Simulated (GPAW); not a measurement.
# CuI (Marshite): changed settings of a GW run in GPAW, part 2 of 2

What do changed inputs do to GW on CuI (Marshite)?

GPAW 26.7.0; PBE and many-body steps on it, plane waves. Known limits of the many-body steps: not at the basis limit; d shell near the gap, gap tends to lie low; no spin-orbit coupling.

So far. Step 3 (Treatment of q = 0): Against G0W0 in GPAW (4×4×4 mesh, 232 bands, screening to 150 eV, Godby-Needs plasmon pole), the gap moves by +0.295 eV. Step 4 (Fit frequency of the plasmon pole): Against G0W0 in GPAW (4×4×4 mesh, 232 bands, screening to 150 eV, Godby-Needs plasmon pole), the gap moves by +0.087 eV.

The database entry behind the starting cell differs from later determinations by our own check (about 0.15 % long (mineral sample)), so it need not match the best structure at ambient conditions.

## (7) Response cutoff of 2 eV

Level of this step: G0W0 on PBE, plane waves, PAW (GPAW).

File run.py:

```python
import json
import numpy as np
from gpaw.mpi import world
from gpaw.response.g0w0 import G0W0

gw = G0W0('full.gpw',
    filename='gw',
    kpts=[0],
    bands=(7, 11),
    ecut=2,
    nbands=29,
    integrate_gamma='WS',
    ppa=True)
gw.calculate()
res = {mode: {k: v for k, v in r.items() if k != 'sigma_eskwn'}
       for mode, r in gw.all_results.items()}

if world.rank == 0:
    with open('result.json', 'w') as f:
        json.dump(res, f, default=lambda x: x.tolist())
```

Started as:

```
> mpirun -n 4 gpaw python run.py
```

Numbers of over 12 decimals in the logs are rounded to 6 here.

What it wrote:

```text
Using integrator: PointIntegrator
FrequencyGridDescriptor(from 0.000+0.000j to 0.000+27.211j eV, 2 points)
Nonperiodic BCs:  [False False False]
Using integrator: PointIntegrator
FrequencyGridDescriptor(from 0.000+0.000j to 0.000+27.211j eV, 2 points)
Nonperiodic BCs:  [False False False]
  ___  _ _ _
 |   || | | |
 | | || | | |
 |__ ||_____|
 |___|

BZ k-points: Symmetries present (total): 24

  [... matrices ...]
64 k-points: 4 x 4 x 4 Monkhorst-Pack grid + [1/8,1/8,1/8]
8 k-points in the irreducible part of the Brillouin zone
       k-points in crystal coordinates                weights
   0:     0.00000000    0.00000000    0.00000000          1/64
   1:     0.25000000    0.25000000    0.00000000          6/64
   2:     0.25000000    0.25000000    0.25000000          8/64
[...]
6:     0.50000000    0.50000000    0.25000000         24/64
   7:     0.50000000    0.50000000    0.50000000          4/64

Distributing spins, k-points and bands (1 x 1 x 4) over 4 processes
Number of blocks: 1

Quasi particle states:
k-points (IBZ indices): [0]
Band range: (7, 11)
  [... matrices ...]
Computational parameters:
Plane wave cut-off: 2 eV
Number of bands: 29
Coulomb cutoff: None
Broadening: 0.1 eV

fxc modes: GW
Kernel: RPA
Using Godby-Needs plasmon-pole approximation:
  Fitting energy: i*E0, E0 = 1.000 Hartree
Summing all q:

Calculating screened Coulomb potential
No Coulomb truncation
FrequencyGridDescriptor(from 0.000+0.000j to 0.000+27.211j eV, 2 points)
Removing empty qpoint cache files...

Calculating chi0 body with:
    Ground state adapter containing:
    Number of spins: 1
    Number of kpoints: 64
    Number of irreducible kpoints: 8
    Number of completely occupied states: 9
    Number of partially occupied states: 9
    Occupied states memory: 2.145767 M / cpu

    Linear response parametrization:
    q_c: [0.0, 0.0, 0.0]
    Number of frequency points: 2
    Planewave cutoff: 2.0
    Number of bands: 29
    Number of planewaves: 1
    Broadening (eta): 1e-06
    comm.size: 4
    kncomm.size: 4
    blockcomm.size: 1

    Memory estimate of potentially large arrays:
        chi0_wGG: 3.0517578125e-05 M / cpu
Integrating chi0 body.

Symmetries of q_c:
    Direct symmetries (Uq -> q): 24
    Indirect symmetries (TUq -> q): 24
In total 48 allowed symmetries.

  [... matrices ...]
8 groups of equivalent kpoints. 87.5% reduction.

Integral kind: response function
Integrating chi0 head and wings.

Symmetries of q_c:
    Direct symmetries (Uq -> q): 24
    Indirect symmetries (TUq -> q): 24
In total 48 allowed symmetries.

  [... matrices ...]
8 groups of equivalent kpoints. 87.5% reduction.

Integral kind: response function wings

Calculating chi0 body with:
    Ground state adapter containing:
    Number of spins: 1
    Number of kpoints: 64
    Number of irreducible kpoints: 8
    Number of completely occupied states: 9
    Number of partially occupied states: 9
    Occupied states memory: 2.145767 M / cpu

    Linear response parametrization:
    q_c: [0.25, 0.25, 0.0]
    Number of frequency points: 2
    Planewave cutoff: 2.0
    Number of bands: 29
    Number of planewaves: 1
    Broadening (eta): 1e-06
    comm.size: 4
    kncomm.size: 4
    blockcomm.size: 1

    Memory estimate of potentially large arrays:
        chi0_wGG: 3.0517578125e-05 M / cpu
Integrating chi0 body.

Symmetries of q_c:
    Direct symmetries (Uq -> q): 4
    Indirect symmetries (TUq -> q): 4
In total 8 allowed symmetries.

  [... matrices ...]
18 groups of equivalent kpoints. 71.875% reduction.

Integral kind: response function

[... 2 further calls ...]

--- the script ended with ---
ValueError: zero-size array to reduction operation maximum which has no identity
```

Elapsed: 14 s, on 4 MPI ranks of Intel Xeon Platinum 8488C (Sapphire Rapids), shared host; peak memory 1.1 GiB.

The run stopped with an error after 14 s.

The program's words: ValueError: zero-size array to reduction operation maximum which has no identity

The fault put into this input: response cutoff of 2 eV.

## (8) Point outside the list

Edit run.py of step 7 so:

```diff
@@ -7,6 +7,6 @@
     filename='gw',
-    kpts=[0],
+    kpts=[13],
     bands=(7, 11),
-    ecut=2,
-    nbands=29,
+    ecut=150,
+    nbands=232,
     integrate_gamma='WS',
```

Started as:

```
> mpirun -n 4 gpaw python run.py
```

What it wrote:

```text
Using integrator: PointIntegrator
FrequencyGridDescriptor(from 0.000+0.000j to 0.000+27.211j eV, 2 points)
Nonperiodic BCs:  [False False False]
Using integrator: PointIntegrator
FrequencyGridDescriptor(from 0.000+0.000j to 0.000+27.211j eV, 2 points)
Nonperiodic BCs:  [False False False]
  ___  _ _ _
 |   || | | |
 | | || | | |
 |__ ||_____|
 |___|

--- the script ended with ---
IndexError: index 13 is out of bounds for axis 0 with size 8
```

Elapsed: 12 s, on 4 MPI ranks; peak memory 0.59 GiB.

The run stopped with an error after 12 s.

The program's words: IndexError: index 13 is out of bounds for axis 0 with size 8

The fault put into this input: point outside the list.

## (9) Side by side

Times are wall times on 4 MPI ranks of Intel Xeon Platinum 8488C (Sapphire Rapids), shared host, good to a factor of about two.

```csv
run,mesh,bands,screening cutoff (eV),DFT gap (eV),gap on the mesh (eV),direct (eV),time
base,4×4×4,232,150,1.138,2.027,2.027,56 s
treatment of q = 0,4×4×4,232,150,1.138,2.322,2.322,56 s
fit frequency of the plasmon pole,4×4×4,232,150,1.138,2.114,2.114,55 s
fewer bands,4×4×4,19,150,1.138,2.508,2.508,9.8 s
low response cutoff,4×4×4,232,20,1.138,3.620,3.620,29 s
```

## (10) Outcome

```json
{"base": "2.027 eV", "treatment of q = 0": "2.322 eV", "fit frequency of the plasmon pole": "2.114 eV", "fewer bands": "2.508 eV", "low response cutoff": "3.620 eV", "known limits": "not at the basis limit; d shell near the gap, gap tends to lie low; no spin-orbit coupling"}
```

**Reading.** Treatment of q = 0: +0.295 eV against base (keys changed: integrate_gamma). Fit frequency of the plasmon pole: +0.087 eV against base (keys changed: E0). Fewer bands: +0.481 eV against base (keys changed: nbands). Low response cutoff: +1.593 eV against base (keys changed: ecut_chi). Bands and cutoff are finite, so the gap is not at the basis limit. The miss can reach some tenths of an eV and take either sign; the mesh is an error of its own. These stock PAW sets were not made for GW; the filled d or f shell of I lies in the frozen core, which bears on start and correction. In the G0W0 runs levels were corrected at 1 k point alone, so a gap called «on the mesh» is the least over those, and an edge elsewhere would be missed. A d shell, filled or nearly so, lies near the gap. One-shot GW converges very slowly in bands there, not always from below, and on a semilocal start the gap tends to come out low; starts rich in exact exchange can overshoot instead. The many-body steps are scalar-relativistic: spin-orbit coupling is not in them.

[Paths, hosts, dates, memory and timing lines, banners, echoed tables and standing remarks are left out of the program output.]

[Logs are printed without paths, hosts, clocks, repeated set-up lines and the standing remarks that a program may print on its own settings, such as how far it seeks lower states.]

[Runs of the session that timed out or met a known fault of the program may be left out.]

[Hosts, paths, dates, database ids (printed as entryN), source tags and the programs' standing remarks are cut or masked in the printed files.]
